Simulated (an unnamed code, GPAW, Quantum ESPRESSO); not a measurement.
# Monolayer T-HfS2: surface electronic structure, part 2 of 8

Aim: the bands that angle-resolved photoemission would see on monolayer T-HfS2, and the vacuum level.

unnamed code, Quantum ESPRESSO 7.5 and GPAW 26.7.0; DFT, PBE, plane-wave PAW, default files, scalar-relativistic (the session's first sound run).

So far, gap on the k-mesh (eV): step 2 (the crystal that the slab is cut from) 1.19.

### 4. Bands by layer (continued)

A(k,E), total over k along the path and E. Zero: valence-band maximum.

Values in eV⁻¹, 12 rows by 16 columns, each cell a mean:
```
0.29 0.55 1.02 1.15 1.19 0.90 0.69 0.77 0.96 0.89 0.47 0.52 0.64 0.49 0.37 0.28
1.55 1.18 0.75 0.80 0.87 0.45 0.26 0.31 0.71 1.29 1.49 1.32 1.21 1.36 1.52 1.58
0.98 1.24 1.48 1.48 1.50 1.63 1.39 1.54 1.32 0.60 0.22 0.15 0.14 0.19 0.68 0.95
0.13 0.15 0.21 0.32 0.44 0.78 1.24 1.03 0.81 0.83 0.78 0.70 0.67 0.77 0.38 0.13
0.08 0.08 0.10 0.14 0.19 0.28 0.58 0.40 0.23 0.21 0.23 0.29 0.32 0.16 0.09 0.08
0.15 0.21 0.55 0.86 1.28 2.01 1.86 2.05 1.68 1.31 0.90 0.51 0.44 0.27 0.18 0.15
1.78 1.38 1.09 1.18 1.26 0.64 0.52 0.50 0.95 0.78 1.09 1.52 1.59 1.71 1.55 1.78
1.12 1.90 2.01 1.63 1.26 1.39 1.52 1.48 1.27 1.66 1.76 1.82 1.94 1.88 1.91 1.14
2.14 1.57 1.59 1.65 1.48 1.01 0.69 0.81 1.30 1.54 1.32 0.83 0.66 0.77 1.10 2.09
0.33 0.44 0.27 0.17 0.18 0.33 0.48 0.41 0.23 0.18 0.42 0.80 0.79 0.81 0.76 0.36
0.07 0.07 0.06 0.05 0.05 0.05 0.06 0.06 0.05 0.05 0.06 0.10 0.15 0.12 0.08 0.07
0.03 0.03 0.03 0.03 0.03 0.03 0.03 0.03 0.03 0.03 0.03 0.03 0.04 0.04 0.03 0.03
```
Columns: k along the path (Å⁻¹) from 0 to 2.72; rows upwards: E (eV) from -7.06 to 5.23.

A(k,E), top over k along the path and E. Zero: valence-band maximum.

Ten even steps from '_' (0.01 eV⁻¹) to '@' (1.00 eV⁻¹), each cell a mean:
```
______..::::--======--------------::::______________________
__________....________________......________________________
::..________......______________....::::....______........::
..::::....______..::....__....::::::..__________________....
......::----::::::..::::::::::::..____________________......
________......::::::::::::::::::..__________________....____
________________________________....::............::________
________________________________________..........__________
______________________..::..________________________________
____________....::::==##%%##++--::....______________________
______..::------++##%%++--==####****++==--::::::..__________
..::--==--::::==--==::..::....--::::--==********##++==--::..
@@%%**========----..__________..--::......::::::--++****%%@@
::--++####++====--::::::::::::::--++**++************##++--::
::--==------==------------------------==--========----==--::
%%**======++++++==::....__....::--====--::::......::::--++%%
--------::........::::::::::::::......::::..______....------
________________________________________..::::::::--::..____
______________________________________________..____________
____________________________________________________________
____________________________________________________________
____________________________________________________________
```
Columns: k along the path (Å⁻¹) from 0 to 2.72; rows upwards: E (eV) from -7.06 to 5.23.

A(k,E), middle over k along the path and E. Zero: valence-band maximum.

Ten even steps from '0' (0.01 eV⁻¹) to '9' (1.42 eV⁻¹), each cell a mean:
```
001223344321112333210011100000
112344211000000011112456542111
665432332000000012478887899876
554321112210001245531111111345
444555443332223442100000000244
011112345677776421000000012210
000000000012221122222111121000
000000000000000000001111100000
000000000000000000000000000000
000000000011111000000000000000
000001111221112211111000000000
001100011100000000111222221100
432111111000000010000111112334
112332212222322222233333333211
111112222333333322221111111111
322223443211011234321000001123
111110001222222211111000000111
000000000000000000000111111000
000000000000000000000000000000
000000000000000000000000000000
000000000000000000000000000000
000000000000000000000000000000
```
Columns: k along the path (Å⁻¹) from 0 to 2.72; rows upwards: E (eV) from -7.06 to 5.23.

Peaks of A(k,E) at the labelled points: for each region the eleven nearest the zero at most, each over 6 % of that point's highest, and the highest may be left out; weight and spread sum the levels within three half widths or 0.3 eV, so near peaks share levels. Peaks of the spectral function, the first 40 of 48 rows:

```
point  weight on  E (eV)  A (1/eV)  weight near the peak  rms spread of levels (eV)
    K      total   -3.42     3.752                     3                      0.145
    K      total   -1.82     4.706                     3                      0.035
    K      total     2.8     1.788                     1                          0
    K      total    3.64     3.302                     2                          0
    K        top   -3.42     1.065                 0.872                      0.147
    K        top    -1.8     1.476                 0.945                      0.036
    K        top     2.8     0.193                 0.103                          0
    K        top    3.64     0.435                 0.263                          0
    K     middle   -3.42     0.674                 0.498                      0.132
    K     middle   -1.82     0.937                 0.585                      0.021
    K     middle     2.8     0.938                 0.527                          0
    K     middle    3.64     1.785                 1.086                          0
    Γ      total   -4.04     1.674                     1                          0
    Γ      total   -2.62     3.265                     2                          0
    Γ      total   -0.84     1.828                     1                          0
    Γ      total       0     3.335                     2                          0
    Γ      total    2.08     3.352                     2                          0
    Γ      total    2.82     1.867                     1                          0
    Γ        top   -4.04     0.428                 0.257                          0
    Γ        top   -2.62     0.687                 0.417                          0
    Γ        top   -0.84     0.541                 0.292                          0
    Γ        top       0     1.225                 0.746                          0
    Γ        top    2.08     0.339                 0.183                          0
    Γ        top    2.82     0.427                 0.244                          0
    Γ     middle   -4.04     0.597                  0.36                          0
    Γ     middle   -2.62     1.036                 0.639                          0
    Γ     middle   -0.86     0.289                 0.161                          0
    Γ     middle       0     0.203                 0.103                          0
    Γ     middle    2.08      1.67                  1.03                          0
    Γ     middle     2.8     0.462                 0.214                          0
    M      total   -4.72      1.65                     1                          0
    M      total   -2.98     1.933                     2                      0.297
    M      total   -2.34     3.086                     2                      0.069
    M      total   -1.16     2.629                     2                      0.105
    M      total    1.28     1.647                     1                          0
    M      total    4.14     3.178                     2                      0.028
    M        top   -4.72     0.449                 0.271                          0
    M        top   -2.98      0.63                  0.61                      0.296
    M        top   -2.34     0.856                 0.547                      0.069
    M        top   -1.14     0.851                 0.652                      0.105
```

The DOS has structure finer than the step of the table below, so its rows give means over 1 eV, whole bins alone (the curve runs from -14.6 to 5.81 eV). Peaks (eV: height): total -11.9: 53.5, -2.4: 6.77; Hf 4f -11.9: 51.6; S 3p -3.3: 3.89, -2.4: 4.51, -1.2: 3.38, -0.5: 2.78; S 3s -12.0: 2.30, -11.3: 5.15; Hf 5d -2.4: 2.02, 2.3: 1.81, 4.1: 4.19, 5.6: 1.91.

* holds the states left over by the projection beside any projected weight of its own. Table of DOS by E, zero at the valence-band maximum; means over each step; values in states/eV/cell:

```
E (eV)  total    Hf 4f     S 3p     S 3s    Hf 5d    Hf 6s   Hf 6p*
   -14      0        0        0        0        0        0        0
   -13  0.236  0.00489  0.00435    0.145  0.00119   0.0794   6.9e-4
   -12   15.4     13.5   0.0364     1.39    0.210    0.186   0.0137
   -11   2.40    0.461   0.0143     1.66    0.223   0.0279   0.0208
   -10      0        0        0        0        0        0        0
    -9      0        0        0        0        0        0        0
    -8      0        0        0        0        0        0        0
    -7      0        0        0        0        0        0        0
    -6      0        0        0        0        0        0        0
    -5  0.234        0    0.137  0.00393   0.0560   0.0332  0.00299
    -4   1.67   8.5e-4     1.04   0.0870    0.352    0.171   0.0206
    -3   3.13  0.00104     2.21   0.0485    0.748   0.0546   0.0604
    -2   3.66  0.00222     2.64   0.0864    0.844   0.0246   0.0600
    -1   2.83  0.00461     2.52   0.0326    0.203   0.0109   0.0526
     0  0.485  0.00105    0.458  0.00155   0.0172   7.2e-4  0.00628
     1  0.219        0   0.0432  0.00539    0.155  0.00731  0.00804
     2   1.68   3.9e-4    0.307   0.0182     1.26   0.0291   0.0677
     3   1.55   5.6e-4    0.350  0.00294     1.11  0.00960   0.0740
     4   2.55   4.3e-4    0.306  0.00583     2.07   0.0998   0.0747
     5   1.46   9.0e-5    0.371   0.0770    0.720   0.0212    0.267
```

Sums over each group's atoms; a table of it gives point samples, which can step over narrow peaks. The DOS of the group by E, zero at the valence-band maximum; values in states/eV:

```
E (eV)  layer 2: Hf 4f  layer 1: S 3p  layer 3: S 3p  layer 2: Hf 5d  layer 1: S 3s  layer 3: S 3s  layer 2: Hf 6s
   -14               0              0              0               0              0              0               0
   -13          2.0e-4         5.0e-4         5.0e-4          2.8e-4         0.0179         0.0179          0.0220
   -12            28.6         0.0253         0.0253           0.219          0.875          0.875           0.144
   -11           0.266        0.00549        0.00549          0.0849          0.549          0.549          0.0128
   -10               0              0              0               0              0              0               0
    -9               0              0              0               0              0              0               0
    -8               0              0              0               0              0              0               0
    -7               0              0              0               0              0              0               0
    -6               0              0              0               0              0              0               0
    -5               0        0.00382        0.00382         0.00327         7.2e-5         7.2e-5         0.00194
    -4          9.3e-4          0.561          0.561           0.364         0.0415         0.0415           0.209
    -3          6.9e-4          0.892          0.892           0.456         0.0128         0.0128          0.0498
    -2         0.00274           1.40           1.40           0.681         0.0646         0.0646          0.0266
    -1         0.00465           1.29           1.29           0.237         0.0171         0.0171         0.00780
     0          4.6e-4         0.0810         0.0810         0.00688         3.8e-6         3.8e-6          1.9e-6
     1               0        0.00163        0.00163          0.0119         2.3e-4         2.3e-4          5.6e-4
     2          3.9e-4          0.147          0.147            1.30        0.00966        0.00966          0.0283
     3          5.3e-4          0.175          0.175           0.943        0.00226        0.00226         0.00815
     4          5.1e-4          0.186          0.186            3.34        0.00536        0.00536           0.185
     5          1.3e-4          0.209          0.209           0.907         0.0580         0.0580         0.00990
```

This run's widths, added to any smearing of the DOS itself: Gaussian 0.6 eV, Lorentzian 0.2 eV. Table of intensity by binding energy, zero at the valence-band maximum; values in % of the maximum within 13 eV:

```
binding energy (eV)  21.2 eV  60 eV  1486.7 eV  5414.7 eV  5950 eV
               -1.0     1.13  0.588     0.0374     0.0713   0.0760
               -0.5     2.35   1.25     0.0583      0.116    0.123
                0.0     9.88   5.40      0.177      0.351    0.374
                0.5     32.2   17.6      0.531       1.10     1.17
                1.0     49.7   26.3      0.833       1.94     2.09
                1.5     51.5   25.9      0.906       2.43     2.64
                2.0     78.2   34.9       1.43       4.58     4.99
                2.5     94.9   39.1       1.73       5.85     6.38
                3.0     68.2   29.5       1.25       4.10     4.48
                3.5     60.5   27.1       1.18       4.04     4.45
                4.0     36.5   16.5      0.781       2.84     3.15
                4.5     20.2   8.82      0.452       1.61     1.80
                5.0     6.06   2.66      0.181      0.523    0.576
                5.5     1.67  0.827      0.107      0.198    0.211
                6.0    0.936  0.529      0.107      0.160    0.168
                6.5    0.644  0.425      0.119      0.159    0.165
                7.0    0.479  0.383      0.139      0.174    0.180
                7.5    0.374  0.380      0.169      0.204    0.209
                8.0    0.301  0.410      0.214      0.251    0.256
                8.5    0.248  0.482      0.282      0.325    0.333
                9.0    0.209  0.623      0.391      0.450    0.460
                9.5    0.178  0.903      0.585      0.677    0.693
               10.0    0.154   1.57      0.989       1.18     1.21
               10.5        -   4.76       2.28       3.12     3.27
               11.0        -   27.1       9.98       15.9     16.9
               11.5        -   73.3       54.7       61.2     62.3
               12.0        -   90.8       92.1       91.7     91.6
               12.5        -   23.7       19.5       21.2     21.6
               13.0        -   4.92       3.17       3.90     4.04
               13.5        -   1.60       1.26       1.39     1.41
               14.0        -  0.864      0.700      0.755    0.764
               14.5        -  0.561      0.450      0.485    0.491
```

Maxima picked by a test of local sharpness, so broad peaks and shoulders can be missing; peaks within 0.45 eV of a curve's cut are left out. Valence peaks, by row:

```
photon energy (eV)  binding energy (eV)  height (% of the maximum within 13 eV)  main shell  its share (%)
              21.2                3.212                                   69.09        S 3p          54.86
              21.2                2.362                                     100       Hf 5d          50.46
              21.2                1.212                                   52.83        S 3p          77.47
                60                11.86                                     100       Hf 4f          75.46
                60                3.212                                   30.54        S 3p             74
                60                2.312                                   41.89        S 3p          70.95
                60                1.212                                   27.63        S 3p          88.31
              1487                11.86                                     100       Hf 4f          97.98
              5415                11.86                                     100       Hf 4f          89.97
              5415                2.362                                   6.118       Hf 5d          75.71
              5950                11.86                                     100       Hf 4f          88.63
              5950                2.362                                   6.677       Hf 5d           76.1
```

From the valence-band maximum. The planar mean, electrostatic potential by z:

z (Å), planar mean, electrostatic potential (eV) and a bar from the least value:
```
        0       6.38 ##############################
        1       6.38 ##############################
        2       6.38 ##############################
        3       6.38 ##############################
        4       6.38 ##############################
        5       6.37 ##############################
        6       6.01 #############################
        7      -1.17 ################
        8      -5.86 #######
        9      -9.73 
       10      -5.80 #######
       11       0.83 ####################
       12       6.15 ##############################
       13       6.37 ##############################
       14       6.38 ##############################
       15       6.38 ##############################
       16       6.38 ##############################
       17       6.38 ##############################
```

The intensity has structure finer than the step of the table below, so its rows give means over 1 eV, whole bins alone (the curve runs from -14.6 to 1.41 eV). Peaks (eV: height): S K-beta -2.3: 100.0; S K-beta, E along x -2.4: 98.9; S K-beta, E along y -2.4: 98.9; S K-beta, E along z -2.2: 106, -1.1: 91.7; S L2,3 -11.3: 99.4.

Shapes are the site's partial DOS without matrix elements, which overweights lines from ligand s bands. The intensity by emission energy less the core level's binding energy, zero at the valence-band maximum; means over each step; values in % of the unpolarised maximum:

```
emission energy less the core level's binding energy (eV)  S K-beta  S K-beta, E along x  S K-beta, E along y  S K-beta, E along z  S L2,3  Hf L-beta5
                                                      -14     0.297                0.281                0.281                0.330   0.174        15.5
                                                      -13     0.582                0.451                0.451                0.844    4.86        21.5
                                                      -12      1.37                 1.11                 1.11                 1.89    41.4        27.3
                                                      -11      1.00                0.889                0.889                 1.22    44.4        28.8
                                                      -10     0.665                0.659                0.659                0.676   0.457        26.5
                                                       -9     0.814                0.831                0.831                0.781   0.133        25.0
                                                       -8      1.14                 1.18                 1.18                 1.06  0.0673        26.8
                                                       -7      1.78                 1.87                 1.87                 1.60  0.0431        32.9
                                                       -6      3.39                 3.66                 3.66                 2.85  0.0350        44.6
                                                       -5      12.2                 14.4                 14.4                 8.01   0.168        62.7
                                                       -4      43.9                 46.5                 46.5                 38.6    2.39        84.0
                                                       -3      78.3                 84.6                 84.6                 65.8    1.56        98.1
                                                       -2      88.5                 86.3                 86.3                 92.9    2.39        94.3
                                                       -1      75.4                 69.1                 69.1                 88.0   0.919        75.1
                                                        0      26.9                 22.8                 22.8                 35.1  0.0776        53.2
```

Window up to 5.8 eV. Shell moments, by row:

```
element  shell  occupied states an atom  centre of occupied part (eV)  rms width of occupied part (eV)  centre up to the window's top (eV)  rms width up to the window's top (eV)
      S     3s                    1.726                        -10.95                            2.386                              -10.22                                  4.047
      S     3p                    4.533                         -2.26                             1.34                              -1.266                                  2.651
     Hf     6s                   0.5882                         -7.89                            4.307                                  -5                                  6.337
     Hf    6p*                    0.238                        -3.673                            3.422                               2.599                                  4.128
     Hf     5d                    2.655                        -4.136                            3.378                               1.223                                  4.187
     Hf     4f                       14                        -11.85                           0.3119                              -11.85                                 0.3502
```

The spectra weight each projected shell by its atomic cross section (Dirac–Hartree–Slater) and angular factor, for unpolarised light with the analyser at 90° from the beam. Broadening, on top of any smearing of the DOS itself: a Gaussian of 0.6 eV and a Lorentzian of 0.2 eV plus 0 times the binding energy (full widths), Fermi edge at 300 K. Each atom is damped by exp[−depth/(λ cos θ)], θ = 75° from the normal, λ from the universal curve. Curves are cut 10 eV under the photon energy, above any shell that the free atom's threshold puts out of reach, or at the lower edge of the window: 10.3 eV at 21.2 eV, 14.6 eV at 60 eV, 14.6 eV at 1486.7 eV, 14.6 eV at 5414.7 eV and 14.6 eV at 5950 eV. A star in tables and legends marks shells that hold the states left over by the projection (0.5 % of the filled ones), a stand-in for orbitals that the files don't project on. Dipole terms alone, which is rough above 3 keV; no background, satellites or final-state effects.

Measured cost: 3.9 s on 4 threads of Intel Xeon Platinum 8488C (Sapphire Rapids), shared host (unnamed code, SCF, states at listed k-points, fields at the nuclei and DOS, PBE, HfS2, 3 atoms, k-mesh 12×12×1, cutoff 420 eV).

(Continued in part 3 of 8.)

[Logs are printed without paths, hosts, clocks, repeated set-up lines and the standing remarks that a program may print on its own settings, such as how far it seeks lower states.]

[Hosts, paths, dates, database ids (printed as entryN), source tags and the programs' standing remarks are cut or masked in the printed files.]

[Maps of the electrostatic potential energy from the unnamed code leave out the sawtooth potential of an applied field or a dipole correction, so their vacuum need not be flat; work functions include it.]
